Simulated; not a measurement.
# MgSc2S4 (Fd-3m):S_i (4-fold void), thermodynamic levels from a 56-atom cell

Aim: at which Fermi levels does S_i (4-fold void) in MgSc2S4 (Fd-3m) change its charge? The model is a cell of 56 host atoms with 1 S put in.

Method: place-levels on PBEsol runs: charge-transition levels and formation energies with image-charge correction and potential alignment at the atomic sites.

## 1. The starting structure

The cell holds 57 atoms: 8 Mg, 16 Sc and 33 S. Its edges and angles: a = 10.581 Å, b = 10.581 Å, c = 10.581 Å, α = 90.0°, β = 90.0°, γ = 90.0°. It derives from MgSc2S4 (space group Fd-3m). Nearest the centre at fractional (0.162, 0.125, 0.088): S57 at 0.00 Å, Mg1 at 2.36 Å, Mg5 at 2.36 Å, S25 at 2.36 Å, S49 at 2.36 Å, S53 at 2.79 Å, S46 at 2.79 Å, S37 at 3.16 Å.

Known beforehand: the electronic dielectric constant, 6.61, and the static one, 15.67, from a response run on this crystal (DFPT, PBEsol) at that run's own cell.

The cell's shortest repeat is 10.6 Å.

## 2. The runs of each charge state

A transition level is the Fermi level at which two charge states cost the same, so each charge needs its own total energy, at its own relaxed structure.

Random displacements of about 0.05 Å break the site symmetry at the start, so that the relaxation can reach a distorted minimum if there is one. Forces are taken at one point at (¼, ¼, ¼). The cell holds 2 electrons more than the neutral one, with a uniform background that keeps it neutral on the whole.

The sampling was tested on the host first: at the k-points planned (1x1x1 shifted 0.25 0.25 0.25) its energy lies 0.000 eV an atom from the dense-mesh value, under the bound of 0.02 eV set for this test; that bounds the host's error, not the defect's.

One state's input; the others differ in charge, spin, start and seed, and in occupations where the table says so.

The input, qm2.relax_smeared/input.yaml:

```yaml
crystal:
  lattice:
    - [10.58071308, 0.0, 0.0]
    - [0.0, 10.58071308, 0.0]
    - [0.0, 0.0, 10.58071308]
  atoms:
    - { symbol: Mg, position: [0.0, 0.0, 0.0] }
    - { symbol: Mg, position: [0.0, 0.5, 0.5] }
[... 2 atom lines left out ...]
    - { symbol: Mg, position: [0.25, 0.25, 0.25] }
[... 8 atom lines left out ...]
    - { symbol: Sc, position: [0.375, 0.875, 0.125] }
    - { symbol: Sc, position: [0.875, 0.375, 0.125] }
[... 1 atom line left out ...]
    - { symbol: Sc, position: [0.375, 0.125, 0.875] }
[... 1 atom line left out ...]
    - { symbol: Sc, position: [0.875, 0.125, 0.375] }
[... 1 atom line left out ...]
    - { symbol: Sc, position: [0.125, 0.375, 0.875] }
    - { symbol: Sc, position: [0.125, 0.875, 0.375] }
[... 2 atom lines left out ...]
    - { symbol: S, position: [0.38308278, 0.11691722, 0.11691722] }
[... 3 atom lines left out ...]
    - { symbol: S, position: [0.36691722, 0.36691722, 0.86691722] }
    - { symbol: S, position: [0.36691722, 0.86691722, 0.36691722] }
[... 4 atom lines left out ...]
    - { symbol: S, position: [0.86691722, 0.13308278, 0.13308278] }
[... 1 atom line left out ...]
    - { symbol: S, position: [0.11691722, 0.11691722, 0.38308278] }
[... 3 atom lines left out ...]
    - { symbol: S, position: [0.38308278, 0.38308278, 0.38308278] }
    - { symbol: S, position: [0.38308278, 0.88308278, 0.88308278] }
    - { symbol: S, position: [0.88308278, 0.38308278, 0.88308278] }
[... 2 atom lines left out ...]
    - { symbol: S, position: [0.13308278, 0.86691722, 0.13308278] }
[... 2 atom lines left out ...]
    - { symbol: S, position: [0.13308278, 0.13308278, 0.86691722] }
[... 3 atom lines left out ...]
    - { symbol: S, position: [0.11691722, 0.38308278, 0.11691722] }
[... 3 atom lines left out ...]
    - { symbol: S, position: [0.161988, 0.125, 0.088012] }
  host:
    repeats: [1, 1, 1]
    atoms:
      - { symbol: Mg, position: [0.0, 0.0, 0.0] }
      - { symbol: Mg, position: [0.0, 0.5, 0.5] }
      # ... 54 more atoms of the perfect host
total_charge: -2
basis:
  ecutwfc: 420
  xc_grid: 2
hamiltonian:
  xc: pbesol
kpoints:
  mp_grid: { grid: [1, 1, 1], shift: [0.25, 0.25, 0.25] }
scf:
  occupations: { method: fermi_dirac, width: 0.01 }
  max_iter: 60
output:
  forces: true
  charged_corrections:
    epsilon: 6.61
    static_epsilon: 15.67
    defect_position: [0.161988, 0.125, 0.088012]
relax:
  f_tol: 0.02
  max_steps: 80
  random_displacement: { amplitude: 0.05, seed: 8783 }
checkpoint:
  write: "../qm2.relax_smeared.run"
  compress: false
  write_wavefunctions: true
  write_every: 100000
```

The run is started by

```
> dft run input.yaml --threads 4 --pin off --max-ram 14131MiB --backend cpu --events-out ev --progress --plain --runs-dir out
```

Defect states can disperse in a cell of this size, so the energy is taken again at a 2×2×2 shifted mesh, on the relaxed structure.

The run of this state that the levels use, under PBEsol:

The input, qm2.point/input.yaml:

```yaml
crystal:
  checkpoint: "../qm2.relax_smeared.run"
  host: checkpoint
total_charge: -2
basis:
  ecutwfc: 420
  xc_grid: 2
hamiltonian:
  xc: pbesol
kpoints:
  mp_grid: { grid: [2, 2, 2], shift: [0.5, 0.5, 0.5] }
scf:
  occupations: { method: fermi_dirac, width: 0.01 }
  max_iter: 60
output:
  forces: true
  eigenvalues: true
  charged_corrections:
    epsilon: 6.61
    static_epsilon: 15.67
    defect_position: [0.161988, 0.125, 0.088012]
  eigenstates: { localisation: true }
  populations: true
  band_densities: [{ bands: [v1, v1] }, { bands: [c1, c1] }]
  write_density: true
  write_potential: true
  volumetric_format: npy
  elf: true
checkpoint:
  read: "../qm2.relax_smeared.run"
  write: "../qm2.point.run"
  compress: false
  write_wavefunctions: false
  write_every: 100000
```

Relaxations under PBEsol at one point at (¼, ¼, ¼); times on 4 threads of Arm Neoverse V2, shared host:

```
charge  moment (μB)  occupations        outcome  steps  largest displacement against the far atoms (Å)     time
    −2            0        fixed  not converged      -                                               -     43 s
    −2            0  fermi-dirac      converged     13                                            0.69  2.5 min
    −1            1        fixed      converged     17                                            1.29  6.6 min
     0            0        fixed      converged     14                                            1.29  2.6 min
    +1            1        fixed      converged     14                                            1.26  5.5 min
    −2            2        fixed      converged     20                                            1.30  8.6 min
```

Single points under PBEsol at a 2×2×2 shifted mesh; times on 4 threads of Arm Neoverse V2, shared host:

```
charge  moment (μB)  occupations    outcome     time
    −2            0  fermi-dirac  converged     89 s
    −1            1  fermi-dirac  converged  3.2 min
     0            0  fermi-dirac  converged     88 s
    +1            1  fermi-dirac  converged  2.9 min
    −2            2  fermi-dirac  converged    3 min
```

Distances (Å) from S57 to the nearest atoms after relaxation with PBEsol:

```
charge  moment (μB)       1.       2.       3.       4.      5.      6.
    −2            0  Mg 2.39  Mg 2.49  Sc 2.50  Sc 2.50  S 2.64  S 2.78
    −2            2   S 2.13  Sc 2.51  Mg 2.54  Sc 2.61  S 2.83  S 3.24
    −1            1   S 2.11  Sc 2.52  Mg 2.55  Sc 2.62  S 2.82  S 3.24
     0            0   S 2.11  Sc 2.53  Mg 2.55  Sc 2.62  S 2.82  S 3.25
    +1            1   S 2.06  Sc 2.60  Mg 2.63  Sc 2.77  S 2.84  S 3.12
```

## 3. place-levels, PBEsol

A charged cell interacts with its images and the background, and its potential has another zero than the host's. place-levels removes the first by a point-charge model, screened by the static dielectric constant since the ions have relaxed around the charge, and the second by comparing potentials at atoms far from the defect.

The host is a run of the defect-free crystal in the same cutoffs, grids and k-points, so that basis and sampling errors cancel in part in the differences. Its band edges come from a run of the primitive cell that searches the zone for them. Chemical potentials are energies per atom of S (S12 rings, Pnnm, not the stable S8 form), run with the same functional and cutoff.

The input, levels.point.yaml:

```yaml
host:
  run: host.point.run
  levels_from: { run: edges.point.run }
states: [qm2.point.run, qm1_M1.point.run, q0.point.run, qp1_M1.point.run, qm2_M2.point.run]
geometry_from:
  qm2.point.run: qm2.relax_smeared.run
  qm1_M1.point.run: qm1_M1.relax.run
  q0.point.run: q0.relax.run
  qp1_M1.point.run: qp1_M1.relax.run
  qm2_M2.point.run: qm2_M2.relax.run
  host.point.run: host.relax.run
chemical_potentials:
  S:
    energy: -884.879081
    dataset: "<sha256 of the dataset>"
epsilon: 6.61
static_epsilon: 15.67
vertical:
  - { from: qm2.point.run, to: qm2.point_neutral.run }
  - { from: qm1_M1.point.run, to: qm1_M1.point_neutral.run }
  - { from: qp1_M1.point.run, to: qp1_M1.point_neutral.run }
  - { from: qm2_M2.point.run, to: qm2_M2.point_neutral.run }
```

The run is started by

```
> dft place-levels levels.point.yaml -- --threads 4 --pin off --max-ram 14131MiB
```

Numbers of over 12 decimals in the logs are rounded to 6 here.

The log of the run:

```text
[... repeated set-up lines and file paths are left out, and long positions are rounded to six places ...]
(+1/0) 0.038 eV above the valence edge, 1.426 eV under the conduction edge
(0/-1) 1.473 eV above the valence edge (+1.882 eV without the band-filling correction), in the conduction band
(-1/-2) 2.219 eV above the valence edge (+1.810 eV without the band-filling correction), in the conduction band
formation energy of charge +1: +0.968 eV with the Fermi level at the valence edge
formation energy of charge 0: +1.006 eV with the Fermi level at the valence edge
formation energy of charge -1: +2.479 eV with the Fermi level at the valence edge
formation energy of charge -2: +4.698 eV with the Fermi level at the valence edge
vertical -2 to 0: no energy, since no alignment is typed
  the change from vertical[0].from (qm2.point.run) to vertical[0].to (qm2.point_neutral.run): by its potential at epsilon 6.61 it stands at 0.178 0.106 0.106, with an rms radius of about 3.6 Å (2.4 1.9 1.9 Å across the planes of the cell's vectors); [...]
vertical -1 to 0: no energy, since no alignment is typed
  the change from vertical[1].from (qm1_M1.point.run) to vertical[1].to (qm1_M1.point_neutral.run): by its potential at epsilon 6.61 it is spread over the cell along a vector, with an rms radius of about 7.8 Å (5.1 3.5 4.8 Å across the planes of the cell's [...]
vertical +1 to 0: no energy, since no alignment is typed
  the change from vertical[2].from (qp1_M1.point.run) to vertical[2].to (qp1_M1.point_neutral.run): by its spins about the atoms it stands at 0.093 0.189 0.920, with an rms radius of about 3.1 Å (1.6 2.1 1.6 Å across the planes of the cell's vectors); [...]
vertical -2 to 0: no energy, since no alignment is typed
  the change from vertical[3].from (qm2_M2.point.run) to vertical[3].to (qm2_M2.point_neutral.run): by its potential at epsilon 6.61 it stands at 0.802 0.079 0.264, with an rms radius of about 6.9 Å (4.2 3.4 4.3 Å across the planes of the cell's vectors); [...]
  edges by pbesol of host.levels_from (edges.point.run), its mesh sampled to repeats of 37.41 Å (the valence edge +0.133 eV and the conduction edge -0.382 eV from those of the host's own run), gap 1.464 eV; the host is sampled to repeats of 29.93 Å
  the defect's cells are sampled to repeats of 29.93 Å, like sampling
  charge +1: -78386.9682 eV with its correction of +0.290 eV, at epsilon 15.67, aligned at sites: +0.1670 eV, mean over 32 atomic sites at or beyond 5.29 Å from the defect at [0.1620, 0.1250, 0.0880], with -0.000642 for the charge's moments and without [...]
  charge 0: +0.000 eV for its dipole among its images, +0.000 omitted
  charge -1: -78373.1945 eV with its correction of -0.135 eV, at epsilon 15.67, aligned at sites: +0.2585 eV, mean over 32 atomic sites at or beyond 5.29 Å from the defect at [0.1620, 0.1250, 0.0880], with -0.003269 for the charge's moments and without [...]
  charge -2: -78365.4580 eV with its correction of +0.017 eV, at epsilon 15.67, aligned at sites: +0.2378 eV, mean over 32 atomic sites at or beyond 5.29 Å from the defect at [0.1620, 0.1250, 0.0880], with +0.000000 for the charge's moments and without [...]
  charge -2: states[4] (qm2_M2.point.run) stands 0.329 eV higher, with a moment of 2.00 μB against 0.00
  states[4] (qm2_M2.point.run): levels filled in part (TS 0.003 eV): its energy is of no whole electron's
  of states[3] (qp1_M1.point.run): it parts from the run at its places by a charge that spreads by about 2.1 Å along one vector (1.8 Å or more is wide), by the spins about the atoms, where the cell does not tell a trapped carrier from a band state. [...]
  of states[2] (q0.point.run): its displacements don't fall off away from the defect: farther atoms stand 0.03 Å off the host's places. [...]
  of states[1] (qm1_M1.point.run): it parts from the run at its places by a charge that spreads by about 5.1 Å along one vector (1.8 Å or more is wide), by its potential at epsilon 6.61, taken for that of held ions (one typed too small widens it), where the [...]
  of states[0] (qm2.point.run): it parts from the run at its places by a charge that spreads by about 2.4 Å along one vector (1.8 Å or more is wide), by its potential at epsilon 6.61, taken for that of held ions (one typed too small widens it), where the cell [...]
  of states[4] (qm2_M2.point.run): it parts from the run at its places by a charge that spreads by about 4.3 Å along one vector (1.8 Å or more is wide), by its potential at epsilon 6.61, taken for that of held ions (one typed too small widens it), where the [...]
  of vertical[0].from (qm2.point.run): its displacements don't fall off away from the defect: farther atoms stand 0.048 Å off the host's places. [...]
  vertical[0].to (qm2.point_neutral.run): levels filled in part (TS 0.002 eV): its energy is of no whole electron's
  of vertical[0].to (qm2.point_neutral.run): its displacements don't fall off away from the defect: farther atoms stand 0.048 Å off the host's places. [...]
  of vertical[1].from (qm1_M1.point.run): its displacements don't fall off away from the defect: farther atoms stand 0.03 Å off the host's places. [...]
  of vertical[1].to (qm1_M1.point_neutral.run): its displacements don't fall off away from the defect: farther atoms stand 0.03 Å off the host's places. [...]
  of vertical[2].from (qp1_M1.point.run): its displacements don't fall off away from the defect: farther atoms stand 0.034 Å off the host's places. [...]
  of vertical[2].to (qp1_M1.point_neutral.run): its displacements don't fall off away from the defect: farther atoms stand 0.034 Å off the host's places. [...]
  vertical[3].from (qm2_M2.point.run): levels filled in part (TS 0.003 eV): its energy is of no whole electron's
  of vertical[3].from (qm2_M2.point.run): its displacements don't fall off away from the defect: farther atoms stand 0.035 Å off the host's places. [...]
  of vertical[3].to (qm2_M2.point_neutral.run): its displacements don't fall off away from the defect: farther atoms stand 0.035 Å off the host's places. [...]
```

Elapsed: 0.51 s, on 4 threads of Arm Neoverse V2, shared host.

Levels between the charges placed, in eV above the valence top:

```
        gap (eV)  (+1/0)  (0/−1)  (−1/−2)
PBEsol      1.46    0.04    1.47     2.22
```

Corrections by state:

```
charge  moment (μB)  image terms and alignment (eV)  band filling (eV)  ε used  over the lowest of its charge, as the program ranks them, band filling apart (eV)
    +1          1.0                           0.290                  -   15.67                                                                              0.000
     0          0.0                           0.000                  -       -                                                                              0.000
    −1          1.0                          -0.135             -0.409   15.67                                                                              0.000
    −2          0.0                           0.017                  -   15.67                                                                              0.000
    −2          2.0                          -0.150                  -   15.67                                                                              0.329
```

The charged structures listed were also run neutral, and place-levels reads from each pair, by the potential or the spins, how wide the charge is by which they differ; that can be the carrier of either run.

```
charge  rms radius (Å)  spread where it is widest against the cell (Å)  wide from (Å)  reading
    +1             3.1                                            2.09           1.83     wide
    −1             7.8                                            5.11           1.83     wide
    −2             3.6                                            2.39           1.83     wide
```

The neutral runs of these pairs need not share the spin of the lowest neutral state, and very wide values only mean spread over the cell.

From the program's caveats on the states, each cut to its opening words:

- charge +1 (1 μB): it parts from the run at its places by a charge that spreads by about 2.1 Å along one vector (1.8 Å or more is wide), by the spins about the atoms, where the [...]
- charge +1 (1 μB): its displacements don't fall off away from the defect: farther atoms stand 0.034 Å off the host's places
- charge 0, −1 (1 μB): its displacements don't fall off away from the defect: farther atoms stand 0.03 Å off the host's places
- charge −1 (1 μB): it parts from the run at its places by a charge that spreads by about 5.1 Å along one vector (1.8 Å or more is wide), by its potential at epsilon 6.61, taken [...]
- charge −1 (1 μB): a band-filling correction moves a carrier to the host's band edge, which changes its energy by -0.409 eV
- charge −2: it parts from the run at its places by a charge that spreads by about 2.4 Å along one vector (1.8 Å or more is wide), by its potential at epsilon 6.61, taken [...]
- charge −2: its alignment with the host at atomic sites is doubtful: the mean over the far sites moves by +0.0505 eV from their farther parts to their nearer, more than [...]
- charge −2: its displacements don't fall off away from the defect: farther atoms stand 0.048 Å off the host's places
- charge −2 (2 μB): it parts from the run at its places by a charge that spreads by about 4.3 Å along one vector (1.8 Å or more is wide), by its potential at epsilon 6.61, taken [...]
- charge −2 (2 μB): its displacements don't fall off away from the defect: farther atoms stand 0.035 Å off the host's places
- charge −2 (2 μB): its moments are held at its close (magnetization.spin_locking), by a field of 0.060 eV a Bohr magneton, and its energy and levels are of the state that this [...]

Formation energies (eV), elemental references (Δμ(S) = 0.00 eV):

```
charge  Fermi level at the valence top  at the conduction bottom
    +1                            0.97                      2.43
     0                            1.01                      1.01
    −1                            2.48                      1.02
    −2                            4.70                      1.77
```

## 4. Results

```json
{
 "gap of the host": "1.46 eV (PBEsol)",
 "level (plus 1/0)": "0.04 eV above the valence top",
 "level (0/minus 1)": "1.47 eV above the valence top, past the conduction bottom (1.88 eV above the valence top without the band-filling term)",
 "level (minus 1/minus 2)": "2.22 eV above the valence top, past the conduction bottom (1.81 eV above the valence top without the band-filling term)",
 "lowest of the charges placed, just above the valence top (0.02 eV)": "+1",
 "lowest of the charges placed, just below the conduction bottom (0.02 eV)": "0",
 "lowest formation energy at mid-gap of the charges run, elemental references": "1.01 eV"
}
```

What this shows: Of the charges placed (−2, −1, 0 and +1), the lowest changes at 0.04 eV (+1/0) above the valence top, in a gap of 1.46 eV. (+1/0) lies nearer to a band edge than the share of the finite-size correction in it (0.29 eV), and that correction holds for a localised charge alone. (+1/0) lies 0.04 eV from a band edge, less than the doubt on such levels. Charges above +1 were not placed, so these runs say nothing of levels that involve them. States placed: +1 at 1 μB; 0 at 0 μB; −1 at 1 μB; −2 at 0 μB and 2 μB. Other spin states or structures, where not listed, weren't placed. The program finds carriers beyond a band edge of the host and adds a band-filling term at charge −1 (-0.41 eV); steps to such a charge show no bound level, and a defect level inside a band would be read the same way. At charge −2, −1, 0 and +1 the atom put in ends up to 1.3 Å from its starting place, so the name tells the start alone and the levels can join different sites. The program doubts the alignment of potentials for at least one state, a sign that the cell is small. Limits: PBEsol makes the gap too small and tends to spread out bound carriers; force components of up to 0.13 eV/Å remain in a run at the final settings.

[Logs are printed without paths, hosts, clocks, repeated set-up lines and the standing remarks that a program may print on its own settings, such as how far it seeks lower states.]

[Hosts, paths, dates, database ids (printed as entryN), source tags and the programs' standing remarks are cut or masked in the printed files.]

[Where a table of states has a column of steps, it counts the stored structures, which are thinned; the runs took as many ionic steps or more.]

[A defect's name tells the site on which it was built; relaxed atoms can leave that site.]

[For some hosts the program warned that the k-mesh of the response run may be too coarse for force constants and the static dielectric constant; such warnings are not shown here.]
